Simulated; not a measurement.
# Heat carried by phonons in CaF2 (Fluorite, Fm-3m), part 2 of 3

Wanted: κ(T), lifetimes and mean free paths for CaF2 (Fluorite).

Measurements to reproduce:
- thermal conductivity 9.76 W/m/K near room temperature (given in “Predicting the lattice thermal conductivity of solids by solving the Boltzmann transport equation: AFLOW - AAPL an automated, accurate and efficient framework”, 2017, arXiv:1611.05481)

DFT LDA, scalar-relativistic, plane waves, PAW; PAW set soft_1.

So far. Step 2 (Probe on a coarse mesh): The start is under -6.5 GPa at this level and looks like an insulator or semiconductor on this mesh. Step 4 (Tight relaxation): The residual pressure is -0.0088 GPa, small enough for phonons. The relaxed cell has a = 5.326 Å (conventional setting).

## 6. Anharmonic force constants and conductivity

The supercell must be wider than twice the pair cutoff, and the number of displaced cells grows with the pairs inside it, which is where the cost lies.

input.yaml reads:

```yaml
crystal:
  lattice:
    - [0.0, 2.6627687089, 2.6627687089]
    - [2.6627687089, 0.0, 2.6627687089]
    - [2.6627687089, 2.6627687089, 0.0]
  atoms:
    - { symbol: Ca, position: [0.0, 0.0, 0.0] }
    - { symbol: F, position: [0.25, 0.25, 0.25] }
    - { symbol: F, position: [0.75, 0.75, 0.75] }
kpoints:
  mp_grid: { grid: [8, 8, 8] }
hamiltonian:
  xc: lda
  pseudopotentials: { kind: paw, paw: { folder: soft_1 }, xc_functional: pbe }
scf:
  occupations: { method: fixed }
  lower_state_search: "off"
output:
  eigenvalues: true
phonons:
  method: fd
  dielectric: true
  qmesh: [8, 8, 8]
  temperatures: { t_max: 1000, t_step: 50 }
  qpath:
    path:
      - [[0.0, 0.0, 0.0], [0.5, 0.0, 0.5], [0.5, 0.25, 0.75], [0.375, 0.375, 0.75], [0.0, 0.0, 0.0], [0.5, 0.5, 0.5], [0.625, 0.25, 0.625], [0.5, 0.25, 0.75], [0.5, 0.5, 0.5], [0.375, 0.375, 0.75]]
      - [[0.625, 0.25, 0.625], [0.5, 0.0, 0.5]]
    npoints: 10
  third_order: { supercell: [4, 4, 4], pair_cutoff: 4.762 }
  lattice_thermal_conductivity:
    qmesh: [21, 21, 21]
    temperatures: [100.0, 150.0, 200.0, 300.0, 400.0, 500.0, 600.0, 800.0]
    isotope_mass_variance: [{ species: Ca, variance: 0.0002976 }, { species: F, variance: 0.0 }]
    solution: relaxation_time
```

Started as:

```console
> dft run input.yaml --threads 18 --pin off --max-ram 92160MiB --backend cuda --events-out ev --progress --plain --runs-dir out --max-vram 78GiB
```

Numbers of over 12 decimals in the logs are rounded to 6 here.

Log:

```text
Warning: phonons: the dynamical matrix that this run interpolates holds no multipole term above the dipole-dipole one, and a site of this crystal is no centre of inversion, so its interpolated transverse optical and acoustic branches and sound speeds can stay off near Gamma, and the density of states and the thermodynamics with them. What a run solves at a wave vector of phonons.qpoints, Gamma apart, where the deck admits one, is free of this, and under fd what a larger phonons.supercell samples
Warning: phonons.dielectric: true without phonons.rigid_motions: the static dielectric tensor ε⁰ will be withheld (ε∞, Z* and the rows of modes are given); for a crystal or a slab, whose only rigid motions are the translations, set phonons.rigid_motions: translations
Warning: phonons.third_order: as it is cut ahead of every solve, the batch solves 171 displaced supercells where 121 would do. It runs under 768 of the 3072 operations that the crystal's space group holds on the batch's supercell: the batch's rule counts something of the run as laid on the whole of a grid (at basis.xc_grid: 1 a core's charge, or its kinetic-energy density under a functional that reads it; or a nonlocal correlation kernel at every level), which only an operation that permutes or reverses the grid's axes can carry. The force constants lose no accuracy. For the smaller batch, where no nonlocal correlation is read, try basis.xc_grid above 1; [rest of the remark cut]
[...]
concurrent solve slots: 17 of 18 are kept, ahead of what memory takes: no pass of the eigensolver takes more rounds on 17
[...]
Crystal: 24 atoms, lattice volume = 302.079 Å³
Basis set: ecut = 420 eV, 5905 PW (Γ), FFT grids on a1, a2, 2a1−4a2+a3
Bands: 120, of which v1, the nominal top of the filled ones, is band 96 counted from 1 (95 counted from 0)
Symmetry: 16 space group operations
k-points: 34 of 64
[...]
SCF iter   1: F=—  HF=-26933.322594 eV  |F-HF|=—  |Δ(HF+E_count)|=         —  Δρ=3.29e-8  dr2=1.84e-12  ethr=1.00e-12  ⟨swp⟩=3.0  Hψ=10128  notcnv=0
[...]
SCF 1 converged in 2 iterations: F = -26933.322594 eV  dr2 = 3.08e-13
[...]
SCF 2 converged in 3 iterations: F = -3366.665324 eV  dr2 = 7.93e-12
[...]
q = [0.0000, 0.1250, -0.2500] (star 24, supercell 5; hermiticity 1.23e-16, symmetrization 2.47e-16): 120.22 126.19 209.77 267.48 295.29 305.83 307.33 340.39 433.07
[...]
joined force constants: q→R imaginary residual 4.08e-19
  density of states and harmonic sums: on the 24×24×24 q-mesh, interpolated from the force constants of a 8×8×8 supercell (with the dipole–dipole term)
  largest difference from the sums on the solved wave vectors: F 1.66e-3 eV, S 2.16e-6 and C_V 4.83e-7 eV/K
  zero-point energy: 0.150034 eV/cell   skipped modes (ω ≤ 0): 3   left out of the sums: 2.41e-5 of the cell's modes: C_V's classical limit lies that fraction below 3 k_B per atom; for a crystal, a wire or a layer, F and S can be off by more, and a phonons.interpolated_qmesh denser along its periods is the remedy for the sampling
--- Third-order force constants: 171 member SCFs in a 4×4×4 supercell (pair cutoff 4.762 Å, amplitude 0.03 Å, SCF threshold 1.00e-9 eV, Σ member SCF iterations 1385) ---
  symmetry images taken by strict's conditions (phonons.symmetry_images: auto; settled by a core's charge or kinetic-energy density on sites where symmetry forbids the force that would show it, while other sites can bear one)
  2787 force-constant blocks with the first atom in the home cell, fitted with 296 parameters over 31 symmetry orbits; no atom triplet left out
  sum-rule residual: 2.996e-1 → 1.600e-14 eV/Å³; symmetrization residual: 9.412e-3 eV/Å³; largest sum-rule correction relative to its orbit: 2.209e-1, on the orbit of the block of home site 0 with site 2 of cell (-2, -1, 0) and site 2 of cell (-2, -1, 0), whose norm before the correction was 4.570e-1 eV/Å³
--- Lattice thermal conductivity: 21×21×21 mesh (286 irreducible points), tetrahedron method ---
  three-phonon and isotope scattering only; four-phonon, boundary and, in a metal, phonon-electron scattering are left out
  each conductivity is what the modes' populations carry and what the coherences between them add
  conductivity (a third of the tensor's trace), W/(m K), in the relaxation-time approximation:
       T (K)   relaxation time
      100.00           51.0599
      150.00           28.0804
      200.00           20.1676
      300.00           13.3224
      400.00           10.0944
      500.00            8.1883
      600.00            6.9262
      800.00            5.3565
```

Wall time 12 min (1 × NVIDIA GB200 with 18 threads of Arm Neoverse V2, shared host); peak memory 5.3 GiB.

This step gave:

```yaml
lowest_frequency_on_the_path: 0 cm⁻¹
zero_point_energy: 0.1500 eV/cell
point_group: m-3m
highest_frequency: 486.8 cm⁻¹
debye_temperature_from_the_second_moment: 524 K
kappa_at_300_k_relaxation_time: 13.32 W/m/K
dipole_term: run
mean_free_path_at_half_of_kappa: 9.04 nm
share_of_kappa_above_the_three_lowest_branches: 0.271
third_order_blocks: 2787
periodic_aliases_dropped: 0
largest_relative_sum_rule_correction: 0.2209
displaced_cells_third_order: 171
```

LO-TO term included. Phonon branches along the path, in cm⁻¹:

```
    point  branch 1  branch 2  branch 3  branch 4  branch 5  branch 6  branch 7  branch 8  branch 9
        Γ         0         0         0       278       278       339       339       339       487
  halfway       105       105       214       259       259       272       345       345       460
        X       158       197       197       201       201       334       350       350       405
  halfway       165       196       202       219       231       316       335       356       399
        W       175       188       206       264       264       295       295       365       389
  halfway       172       196       200       250       257       295       318       359       392
        K       169       186       226       228       248       302       338       345       394
  halfway       116       125       206       263       296       305       306       343       438
        Γ         0         0         0       278       278       339       339       339       487
  halfway       100       100       175       281       281       325       326       326       449
        L       146       146       275       294       294       302       302       350       354
  halfway       161       185       229       264       269       309       323       342       379
        U       169       186       226       228       248       302       338       345       394
  halfway       172       196       200       250       257       295       318       359       392
        W       175       188       206       264       264       295       295       365       389
  halfway       167       192       218       248       294       297       310       351       382
        L       146       146       275       294       294       302       302       350       354
  halfway       161       185       229       264       269       309       323       342       379
        K       169       186       226       228       248       302       338       345       394
jump to U       169       186       226       228       248       302       338       345       394
  halfway       162       194       208       209       213       325       347       348       402
        X       158       197       197       201       201       334       350       350       405
```

The phonon branches as a text plot (rows in cm⁻¹):

```
    477 |****                  ******
    456 |    **               *      **
    436 |      *             *
    416 |       *           *          *
    396 |        ***********            *    ********       *****
    375 |                                * **        **   **
    355 |     ***********  **             **   ***********    ***
    335 |*****  *****   ***  **********  *  ****          *******
    314 |  *       **  *   ****        ******   **   *** ***  *
    294 |   *        ****** ****       ****  *************  **
    274 |***** *     **   **  *********  ****    * *  *** **
    254 |    **      ***** ***          *  ************* * ***
    233 |      *    *   *** *          *    ****          *****
    213 |    * ** ***** *    *                 ** *  *        **
    193 |        *********                  ** *******     ******
    172 |   *   *  ********   *       *    * **********   * ***
    152 |      * **        **            ****         ******   **
    132 |  *  *             ** *     * **
    112 |    *               **     *
     91 | * *                 ***    **
     71 |  *                   *    *
     51 |**                     **
     30 |*                       * *
     10 |                         *
         Γ       X    W  K        Γ      L     U  W     L   K|U X
```

Lattice thermal conductivity, RTA xx against temperature:

```
temperature (K)  lattice thermal conductivity, RTA xx (W/m/K)
            100                                          51.1
            150                                          28.1
            200                                          20.2
            300                                          13.3
            400                                          10.1
            500                                          8.19
            600                                          6.93
            800                                          5.36
```

The modes has structure finer than the step of the table below, so its rows give means over 20 cm⁻¹, whole bins alone (the curve runs from -10 to 510 cm⁻¹). Peaks (cm⁻¹: height): Ca 163.3: 0.0151, 294.2: 0.0203, 415.2: 0.0029; F 173.2: 0.0216, 343.2: 0.0566, 392.3: 0.0218.

Phonopy on the run's constants, 19x19x19 mesh, Gaussian sigma 3.7 cm⁻¹. Table of modes by wavenumber; means over each step; values in 1/cm⁻¹/cell:

```
wavenumber (cm⁻¹)       Ca        F
                0   1.2e-5   1.0e-5
               20   1.2e-4   1.1e-4
               40   4.9e-4   4.5e-4
               60  0.00106   9.7e-4
               80  0.00196  0.00176
              100  0.00341  0.00289
              120  0.00557  0.00437
              140   0.0105  0.00704
              160   0.0147   0.0125
              180   0.0134   0.0189
              200  0.00782   0.0131
              220  0.00545   0.0130
              240   0.0134   0.0195
              260   0.0169   0.0249
              280   0.0171   0.0271
              300   0.0167   0.0265
              320  0.00560   0.0258
              340  0.00289   0.0465
              360  0.00118   0.0172
              380  0.00112  0.00845
              400  0.00261   0.0155
              420  0.00280  0.00641
              440  0.00243  0.00373
              460  0.00188  0.00235
              480   8.5e-4   9.5e-4
              500   1.1e-5   1.1e-5
```

Distinct triplets, nearest first. Third order norms, by row:

```
   sites  side 1 (Å)  side 2 (Å)  side 3 (Å)  norm of the 27 components (eV/Å³)
Ca-Ca-Ca           0           0           0                                  0
   F-F-F           0           0           0                              36.73
  Ca-F-F           0        2.31        2.31                              16.36
 Ca-F-Ca           0        2.31        2.31                              16.75
  Ca-F-F        2.31        2.31        2.66                              0.371
   F-F-F           0        2.66        2.66                               4.16
  Ca-F-F        2.31        2.31        3.77                              0.441
 Ca-F-Ca        2.31        2.31        3.77                              0.595
   F-F-F        2.66        2.66        3.77                              0.093
Ca-Ca-Ca           0        3.77        3.77                               1.96
Ca-Ca-Ca        3.77        3.77        3.77                              0.144
   F-F-F           0        3.77        3.77                              0.462
   F-F-F        3.77        3.77        3.77                               0.01
   F-F-F        3.77        3.77        3.77                              0.035
  Ca-F-F        2.31        2.66        4.42                              0.233
  Ca-F-F        2.31        3.77        4.42                              0.081
 Ca-F-Ca        2.31        3.77        4.42                              0.162
  Ca-F-F           0        4.42        4.42                              0.407
  Ca-F-F        3.77        4.42        4.42                              0.021
  Ca-F-F        3.77        4.42        4.42                              0.014
  Ca-F-F        2.66        4.42        4.42                              0.039
 Ca-F-Ca        3.77        4.42        4.42                              0.048
 Ca-F-Ca        3.77        4.42        4.42                              0.019
 Ca-F-Ca           0        4.42        4.42                              0.401
  Ca-F-F        2.31        2.31        4.61                              0.551
   F-F-F        2.66        3.77        4.61                              0.027
   F-F-F        2.66        3.77        4.61                              0.073
  Ca-F-F        4.42        4.42        4.61                              0.026
  Ca-F-F        2.31        4.42        4.61                              0.057
   F-F-F           0        4.61        4.61                              0.143
```

Born charge (rows field, columns displacement) (e), principal values of the symmetric part by kind of site:

```
atom  atoms with these values    low  middle   high   mean
 Ca1                        1   2.38    2.38   2.38   2.38
  F2                        2  -1.19   -1.19  -1.19  -1.19
```

In full for F2:

```
-1.19  0.00  0.00
 0.00 -1.19  0.00
 0.00  0.00 -1.19
```

RTA, 300 K. Kappa by branch, by row:

```
branch (by rank)  mean frequency (THz)  mean rms speed (km/s)  median lifetime (ps)  share of kappa
               1                  4.38                   2.26                  1.71           0.152
               2                  4.72                   2.68                  2.13           0.284
               3                  6.38                   3.43                   1.8           0.294
               4                  7.66                   1.74                   1.8           0.052
               5                  8.06                   2.31                  1.75            0.09
               6                  8.92                   2.18                  1.37           0.071
               7                   9.7                   1.89                  1.07           0.038
               8                 10.39                   0.93                 0.994           0.008
               9                 12.35                    2.1                 0.294           0.011
```

Spectral kappa at 300 K, relaxation time (W/m/K/THz) against frequency; read off at these points:

```
frequency (THz)  spectral kappa at 300 K, relaxation time (W/m/K/THz)
           0.25                                                     0
           0.75                                                  1.08
           1.25                                                  2.02
           1.75                                                  1.42
           2.25                                                  1.61
           2.75                                                  1.63
           3.25                                                  1.48
           3.75                                                  1.40
           4.25                                                  1.44
           4.75                                                  1.22
           5.25                                                  1.34
           5.75                                                  1.23
           6.25                                                  1.18
           6.75                                                  1.30
           7.25                                                  1.26
           7.75                                                  1.15
           8.25                                                  1.67
           8.75                                                  1.29
           9.25                                                 0.936
           9.75                                                 0.486
          10.25                                                 0.237
          10.75                                                0.0589
          11.25                                                0.0421
          11.75                                                0.0842
          12.25                                                0.0685
          12.75                                                0.0359
          13.25                                                0.0205
          13.75                                               0.00904
          14.25                                               0.00298
          14.75                                                1.1e-5
```

Relaxation-time solution. The share of κ carried by shorter paths by mean free path:

```
mean free path (nm)  100 K  300 K  800 K
              0.316      0      0  0.011
              0.464      0  0.002   0.02
              0.681      0  0.005  0.037
               1.47      0   0.02  0.235
               2.15  0.001  0.043  0.404
               3.16  0.002  0.118  0.517
               4.64  0.004  0.266  0.637
               6.81  0.009  0.406  0.712
               14.7  0.048  0.632    0.8
               21.5  0.106  0.705  0.842
               31.6  0.205  0.748   0.89
               46.4  0.287  0.789  0.905
               68.1  0.375  0.838  0.935
                100  0.445  0.881  0.935
                215  0.571  0.928      1
                316   0.65  0.928      1
                464   0.69  0.965      1
                681  0.777      1      1
               1000  0.795      1      1
               2150  0.862      1      1
               3160  0.894      1      1
               4640      1      1      1
```

(Continued in part 3 of 3.)

[Logs are printed without paths, hosts, clocks, repeated set-up lines and the standing remarks that a program may print on its own settings, such as how far it seeks lower states.]

[Hosts, paths, dates, database ids (printed as entryN), source tags and the programs' standing remarks are cut or masked in the printed files.]

[A step with changed settings may run another functional than the one named; its input shows which.]
